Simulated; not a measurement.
# AcBr3: doping and the phonons, part 2 of 3

Aim: how do added electrons or holes change the phonons of AcBr3?

DFT PBEsol, scalar-relativistic, plane waves, PAW.

So far: Starting point; The cell as tabulated.

The database entry behind the starting cell is an old determination (1948), so it need not match the best structure at ambient conditions.

## 3. Ground state, charge -0.32 e/cell

A self-consistent run at this geometry gives its density, potential and energy.

File input.yaml:

```yaml
crystal:
  lattice:
    - [8.0699999951, 0.0, 0.0]
    - [-4.0349999975, 6.9888250043, 0.0]
    - [0.0, 0.0, 4.69]
  atoms:
    - { symbol: Ac, position: [0.3333333333, 0.6666666667, 0.25] }
    - { symbol: Ac, position: [0.6666666667, 0.3333333333, 0.75] }
    - { symbol: Br, position: [0.386837846, 0.3010796693, 0.25] }
    - { symbol: Br, position: [0.0857581767, 0.386837846, 0.75] }
    - { symbol: Br, position: [0.6989203307, 0.0857581767, 0.25] }
    - { symbol: Br, position: [0.613162154, 0.6989203307, 0.75] }
    - { symbol: Br, position: [0.9142418233, 0.613162154, 0.25] }
    - { symbol: Br, position: [0.3010796693, 0.9142418233, 0.75] }
total_charge: -0.32
kpoints:
  mp_grid: { grid: [6, 6, 8] }
hamiltonian:
  xc: pbesol
scf:
  occupations: { method: fermi_dirac, width: 0.026 }
  n_extra_bands: 14
output:
  forces: true
  stress: true
  eigenvalues: true
  populations: true
```

Started as:

```
dft run input.yaml --threads 4 --pin off --max-ram 9216MiB --backend cpu --events-out ev --progress --plain --runs-dir out
```

Numbers of over 12 decimals in the logs are rounded to 6 here.

The log of the run:

```text
[...]
Crystal: 8 atoms, lattice volume = 264.515 Å³
Basis set: ecut = 590 eV, 8635 PW (Γ), exchange–correlation on 144×144×90 points (8 copies of the dense FFT grid, shifted against one another)
Bands: 57, of which v1, the nominal top of the filled ones, is band 42 counted from 1 (41 counted from 0)
Symmetry: 12 space group operations
[...]
k-points: 40 of 288
[...]
SCF iter   1: F=—  HF=-48156.056077 eV  |F-HF|=—  |Δ(HF+E_count)|=         —  Δρ=5.43e-2  dr2=2.60e1  ethr=3.10e-3  ⟨swp⟩=14.4  Hψ=18667  notcnv=0  defer=8
[...]
SCF iter  10: F=-48149.464650 eV  HF=-48149.464650 eV  |F-HF|=7.20e-10  |Δ(HF+E_count)|=   1.15e-8  Δρ=2.13e-6  dr2=1.16e-8  ethr=1.19e-10  ⟨swp⟩=26.2  Hψ=17238  notcnv=0
SCF 1 converged in 10 iterations: F = -48149.464650 eV  dr2 = 1.16e-8
[...]
SCF converged after 10 iterations
Free energy (F): -48149.464650 eV
[...]
Internal energy: -48149.458621 eV  (E = F + TS)
E sigma→0 (E₀):  -48149.461635 eV
Entropy (-TS):   -0.006029 eV (-0.754 meV/atom)
Fermi energy:    9.391689 eV
[...]
--- Forces (eV/Å), atoms counted from 1 ---
  atom   1  Ac    -0.00000000    -0.00000000     0.00000000
  atom   2  Ac     0.00000000     0.00000000    -0.00000000
  atom   3  Br    -0.04827446    -0.03310873    -0.00000000
  atom   4  Br     0.00453577    -0.05836127     0.00000000
  atom   5  Br     0.05281023    -0.02525254     0.00000000
  atom   6  Br     0.04827446     0.03310873     0.00000000
  atom   7  Br    -0.00453577     0.05836127    -0.00000000
  atom   8  Br    -0.05281023     0.02525254    -0.00000000
  max |Σ_I F_I| component: 1.73e-17 eV/Å
--- Stress (GPa, compression-positive) ---
       -0.187652       0.000000      -0.000000
       -0.000000      -0.187652       0.000000
       -0.000000       0.000000      -1.286541
  P = ⅓ Tr σ = -0.5539 GPa (-5.539 kbar)
--- Band table (eV; the first three rows and the last of 40) ---
  k-point 0: bands = [... 38 lower, 4.4550, 4.9291, 4.9797, 4.9797, 9.0073, 9.6460, 9.6460, 9.7317, ... 11 higher]
  k-point 1: bands = [... 38 lower, 4.4334, 4.6498, 4.8839, 4.8839, 9.1296, 9.6151, 9.6151, 10.1256, ... 11 higher]
  k-point 2: bands = [... 38 lower, 4.2293, 4.3482, 4.6768, 4.6768, 9.4282, 9.6667, 9.6667, 10.4114, ... 11 higher]
  k-point 39: bands = [... 38 lower, 4.5626, 4.5626, 4.6762, 4.6762, 10.3891, 10.3891, 10.4460, 10.4460, ... 11 higher]
--- Löwdin populations: 8 sites ---
  site symbol       q [e]
     0     Ac     20.9991
     1     Ac     20.9991
     2     Br      7.0254
     3     Br      7.0254
     4     Br      7.0254
     5     Br      7.0254
     6     Br      7.0254
     7     Br      7.0254
  spilling = 0.002010 (of n_electrons = 84.320000)
```

Wall time 25 s (4 threads of Arm Neoverse V2, shared host); peak memory 1.7 GiB; 97 s of CPU time.

Numbers from this step:

```
free energy             : -48149.4647 eV
energy at zero smearing : -48149.4616 eV
smearing term TS        : 0.006029 eV
energy per atom         : -6018.6827 eV
```

Force by atom:

```csv
atom,x (eV/Å),y (eV/Å),z (eV/Å),size
Ac1,0.0000,0.0000,0.0000,0.0000
Ac2,0.0000,0.0000,0.0000,0.0000
Br3,-0.0483,-0.0331,0.0000,0.0585
Br4,0.0045,-0.0584,0.0000,0.0585
Br5,0.0528,-0.0253,0.0000,0.0585
Br6,0.0483,0.0331,0.0000,0.0585
Br7,-0.0045,0.0584,0.0000,0.0585
Br8,-0.0528,0.0253,0.0000,0.0585
```

## 4. Phonons, charge -0.32 e/cell

The force constants come from the linear response of the density to a displacement.

Edit input.yaml of step 3 so:

```diff
@@ -23,5 +23,4 @@
 output:
-  forces: true
-  stress: true
   eigenvalues: true
-  populations: true
+phonons:
+  method: dfpt
```

The log of the run:

```text
[...]
zone centre: on kpoints.mp_grid the ground state, and the responses unless they are solved on pairs of k-points, stand on 100 of the mesh's 288 k-points, reduced under 2 symmetry operations, with k and −k counted as one. Each operation leaves every solved displacement unchanged or reverses it
[...]
Crystal: 8 atoms, lattice volume = 264.515 Å³
Basis set: ecut = 590 eV, 8635 PW (Γ), exchange–correlation on 144×144×96 points (8 copies of the dense FFT grid, shifted against one another)
Bands: 57, of which v1, the nominal top of the filled ones, is band 42 counted from 1 (41 counted from 0)
Symmetry: 12 space group operations
k-points: 100 of 288 (irreducible under 2 space group operations, time reversal used)
[...]
SCF iter   1: F=—  HF=-48156.055676 eV  |F-HF|=—  |Δ(HF+E_count)|=         —  Δρ=5.43e-2  dr2=2.60e1  ethr=3.10e-3  ⟨swp⟩=14.5  Hψ=46684  notcnv=0  defer=23
[...]
SCF iter  13: F=-48149.464650 eV  HF=-48149.464650 eV  |F-HF|=7.28e-12  |Δ(HF+E_count)|=  2.18e-11  Δρ=1.81e-8  dr2=1.25e-12  ethr=1.00e-12  ⟨swp⟩=28.8  Hψ=47800  notcnv=0
SCF 1 converged in 13 iterations: F = -48149.464650 eV  dr2 = 1.25e-12
[...]
DFPT response loops at Γ: preconditioner auto → Kerker (q_TF=auto, 2.255 Å⁻¹) (partly filled bands, converged f_vac=0.094); β = 1.00, the filter's whole step (`scf.mixing.beta` (0.50) is not read by the response loops under this deck's `scf.mixing.preconditioner`; to damp them name `kerker` or `kerker_dos`, under which they read `scf.mixing.beta`, and type it under 1.00, their step now; both keys bind the ground state too); Broyden in place of MSR1
SCF converged after 13 iterations
Free energy (F): -48149.464650 eV
[...]
Internal energy: -48149.458621 eV  (E = F + TS)
E sigma→0 (E₀):  -48149.461635 eV
Entropy (-TS):   -0.006029 eV (-0.754 meV/atom)
Fermi energy:    9.391701 eV
[...]
--- Band table (eV; the first three rows and the last of 100) ---
  k-point 0: bands = [... 38 lower, 4.4550, 4.9292, 4.9797, 4.9797, 9.0073, 9.6461, 9.6461, 9.7318, ... 11 higher]
  k-point 1: bands = [... 38 lower, 4.4334, 4.6498, 4.8839, 4.8839, 9.1297, 9.6152, 9.6152, 10.1256, ... 11 higher]
  k-point 2: bands = [... 38 lower, 4.2293, 4.3482, 4.6768, 4.6768, 9.4282, 9.6668, 9.6668, 10.4114, ... 11 higher]
  k-point 99: bands = [... 38 lower, 4.5267, 4.5267, 4.6999, 4.6999, 10.1524, 10.1524, 10.5852, 10.5852, ... 11 higher]
--- Phonons (Γ-DFPT): 5 representative perturbations + reference, on 100 of 288 k-points (Σ response iterations 15) ---
  k mesh reduced under 2 symmetry operations, with k and −k counted as one. Each operation leaves every solved displacement unchanged or reverses it
  ASR residual: 1.812e-4 → 0.000e0 eV/Å²; symmetrization residual: 5.745e-5 eV/Å²
  ASR residual per site (eV/Å²): 1.81e-4 1.81e-4 4.59e-5 4.00e-5 3.43e-5 4.59e-5 4.00e-5 3.43e-5
  Γ frequencies (cm⁻¹): 0.00 0.00 0.00 34.06 34.06 56.52 68.04 96.66 96.66 99.55 99.55 102.31 105.23 110.32 110.32 111.32 111.32 115.92 115.92 117.05 124.29 124.29 131.42 135.77
  non-analytic LO–TO correction: not included (Born effective charges unavailable; polar crystals: no LO–TO splitting at Γ)
```

Wall time 7.4 min (4 threads); peak memory 6.5 GiB; 29 min of CPU time.

This step gave:

```yaml
point_group: 6/m
```

## 5. Self-consistent run, charge -0.08 e/cell

Edit input.yaml of step 4 so:

```diff
@@ -14,3 +14,3 @@
     - { symbol: Br, position: [0.3010796693, 0.9142418233, 0.75] }
-total_charge: -0.32
+total_charge: -0.08
 kpoints:
@@ -23,4 +23,5 @@
 output:
+  forces: true
+  stress: true
   eigenvalues: true
-phonons:
-  method: dfpt
+  populations: true
```

The log of the run:

```text
[...]
Crystal: 8 atoms, lattice volume = 264.515 Å³
Basis set: ecut = 590 eV, 8635 PW (Γ), exchange–correlation on 144×144×90 points (8 copies of the dense FFT grid, shifted against one another)
Bands: 57, of which v1, the nominal top of the filled ones, is band 42 counted from 1 (41 counted from 0)
Symmetry: 12 space group operations
[...]
k-points: 40 of 288
[...]
k-point 39: bands = [... 38 lower, 4.5738, 4.5738, 4.6906, 4.6906, 10.3687, 10.3687, 10.4260, 10.4260, ... 11 higher]
--- Löwdin populations: 8 sites ---
  site symbol       q [e]
     0     Ac     20.9165
     1     Ac     20.9165
     2     Br      7.0155
     3     Br      7.0155
     4     Br      7.0155
     5     Br      7.0155
     6     Br      7.0155
     7     Br      7.0155
  spilling = 0.001828 (of n_electrons = 84.080000)
[key lines of the parts left out:]
SCF converged after 11 iterations
Free energy (F): -48151.699951 eV
Fermi energy:    9.200021 eV
P = ⅓ Tr σ = -0.4601 GPa (-4.601 kbar)
```

Wall time 28 s (4 threads); peak memory 1.7 GiB.

## 6. Phonons, charge -0.08 e/cell

Edit input.yaml of step 5 so:

```diff
@@ -23,5 +23,4 @@
 output:
-  forces: true
-  stress: true
   eigenvalues: true
-  populations: true
+phonons:
+  method: dfpt
```

The log of the run:

```text
[...]
Crystal: 8 atoms, lattice volume = 264.515 Å³
Basis set: ecut = 590 eV, 8635 PW (Γ), exchange–correlation on 144×144×96 points (8 copies of the dense FFT grid, shifted against one another)
Bands: 57, of which v1, the nominal top of the filled ones, is band 42 counted from 1 (41 counted from 0)
Symmetry: 12 space group operations
k-points: 100 of 288 (irreducible under 2 space group operations, time reversal used)
[...]
k-point 1: bands = [... 38 lower, 4.4512, 4.6598, 4.8984, 4.8984, 9.1347, 9.6050, 9.6050, 10.1527, ... 11 higher]
  k-point 2: bands = [... 38 lower, 4.2406, 4.3676, 4.6934, 4.6934, 9.4265, 9.6561, 9.6561, 10.3999, ... 11 higher]
  k-point 99: bands = [... 38 lower, 4.5402, 4.5402, 4.7132, 4.7132, 10.1383, 10.1383, 10.5618, 10.5618, ... 11 higher]
[...]
ASR residual: 9.852e-5 → 0.000e0 eV/Å²; symmetrization residual: 6.865e-5 eV/Å²
[...]
[key lines of the parts left out:]
SCF converged after 14 iterations
Free energy (F): -48151.699951 eV
Fermi energy:    9.199991 eV
```

Elapsed: 7.3 min, on 4 threads; peak memory 6.5 GiB; 29 min of CPU time.

## 7. Ground state, charge 0 e/cell

Edit input.yaml of step 6 so:

```diff
@@ -14,3 +14,2 @@
     - { symbol: Br, position: [0.3010796693, 0.9142418233, 0.75] }
-total_charge: -0.08
 kpoints:
@@ -23,4 +22,5 @@
 output:
+  forces: true
+  stress: true
   eigenvalues: true
-phonons:
-  method: dfpt
+  populations: true
```

The log of the run:

```text
[...]
Crystal: 8 atoms, lattice volume = 264.515 Å³
Basis set: ecut = 590 eV, 8635 PW (Γ), exchange–correlation on 144×144×90 points (8 copies of the dense FFT grid, shifted against one another)
Bands: 56, of which v1, the nominal top of the filled ones, is band 42 counted from 1 (41 counted from 0)
Symmetry: 12 space group operations
[...]
k-points: 40 of 288
[...]
k-point 39: bands = [... 38 lower, 4.5777, 4.5777, 4.6954, 4.6954, 10.3637, 10.3637, 10.4210, 10.4210, ... 10 higher]
--- Löwdin populations: 8 sites ---
  site symbol       q [e]
     0     Ac     20.8879
     1     Ac     20.8879
     2     Br      7.0124
     3     Br      7.0124
     4     Br      7.0124
     5     Br      7.0124
     6     Br      7.0124
     7     Br      7.0124
  spilling = 0.001783 (of n_electrons = 84.000000)
[key lines of the parts left out:]
SCF converged after 9 iterations
Free energy (F): -48152.430077 eV
Fermi energy:    7.045488 eV
P = ⅓ Tr σ = -0.4149 GPa (-4.149 kbar)
```

It took 23 s on 4 threads; peak memory 1.7 GiB; 91 s of CPU time.

At this level the gap is 4.02 eV on the k-mesh of the self-consistent run, which can miss the band edges.

## 8. Phonons, charge 0 e/cell

Edit input.yaml of step 7 so:

```diff
@@ -22,5 +22,4 @@
 output:
-  forces: true
-  stress: true
   eigenvalues: true
-  populations: true
+phonons:
+  method: dfpt
```

The log of the run:

```text
[...]
Crystal: 8 atoms, lattice volume = 264.515 Å³
Basis set: ecut = 590 eV, 8635 PW (Γ), exchange–correlation on 144×144×96 points (8 copies of the dense FFT grid, shifted against one another)
Bands: 56, of which v1, the nominal top of the filled ones, is band 42 counted from 1 (41 counted from 0)
Symmetry: 12 space group operations
k-points: 100 of 288 (irreducible under 2 space group operations, time reversal used)
[...]
k-point 1: bands = [... 38 lower, 4.4572, 4.6631, 4.9035, 4.9035, 9.1384, 9.6037, 9.6037, 10.1631, ... 10 higher]
  k-point 2: bands = [... 38 lower, 4.2445, 4.3741, 4.6991, 4.6991, 9.4279, 9.6545, 9.6545, 10.3980, ... 10 higher]
  k-point 99: bands = [... 38 lower, 4.5448, 4.5448, 4.7177, 4.7177, 10.1350, 10.1350, 10.5560, 10.5560, ... 10 higher]
[...]
ASR residual: 2.548e-4 → 0.000e0 eV/Å²; symmetrization residual: 6.062e-5 eV/Å²
[...]
[key lines of the parts left out:]
SCF converged after 12 iterations
Free energy (F): -48152.430077 eV
Fermi energy:    7.045485 eV
```

It took 6.7 min on 4 threads; peak memory 6.5 GiB.

## 9. Self-consistent run, charge 0.08 e/cell

Edit input.yaml of step 8 so:

```diff
@@ -14,2 +14,3 @@
     - { symbol: Br, position: [0.3010796693, 0.9142418233, 0.75] }
+total_charge: 0.08
 kpoints:
@@ -22,4 +23,5 @@
 output:
+  forces: true
+  stress: true
   eigenvalues: true
-phonons:
-  method: dfpt
+  populations: true
```

The log of the run:

```text
[...]
Crystal: 8 atoms, lattice volume = 264.515 Å³
Basis set: ecut = 590 eV, 8635 PW (Γ), exchange–correlation on 144×144×90 points (8 copies of the dense FFT grid, shifted against one another)
Bands: 56, of which v1, the nominal top of the filled ones, is band 42 counted from 1 (41 counted from 0)
Symmetry: 12 space group operations
[...]
k-points: 40 of 288
[...]
k-point 39: bands = [... 38 lower, 4.5675, 4.5675, 4.6859, 4.6859, 10.3671, 10.3671, 10.4235, 10.4235, ... 10 higher]
--- Löwdin populations: 8 sites ---
  site symbol       q [e]
     0     Ac     20.8799
     1     Ac     20.8799
     2     Br      7.0019
     3     Br      7.0019
     4     Br      7.0019
     5     Br      7.0019
     6     Br      7.0019
     7     Br      7.0019
  spilling = 0.001770 (of n_electrons = 83.920000)
[key lines of the parts left out:]
SCF converged after 10 iterations
Free energy (F): -48152.832215 eV
Fermi energy:    4.991202 eV
P = ⅓ Tr σ = -0.3770 GPa (-3.770 kbar)
```

Elapsed: 29 s, on 4 threads; peak memory 1.7 GiB; 1.9 min of CPU time.

(Part 2 of 3 ends here.)

[Launcher and loader lines and one remark on files are left out of these logs.]

[Logs are printed without paths, hosts, clocks, repeated set-up lines and the standing remarks that a program may print on its own settings, such as how far it seeks lower states.]

[Hosts, paths, dates, database ids (printed as entryN), source tags and the programs' standing remarks are cut or masked in the printed files.]
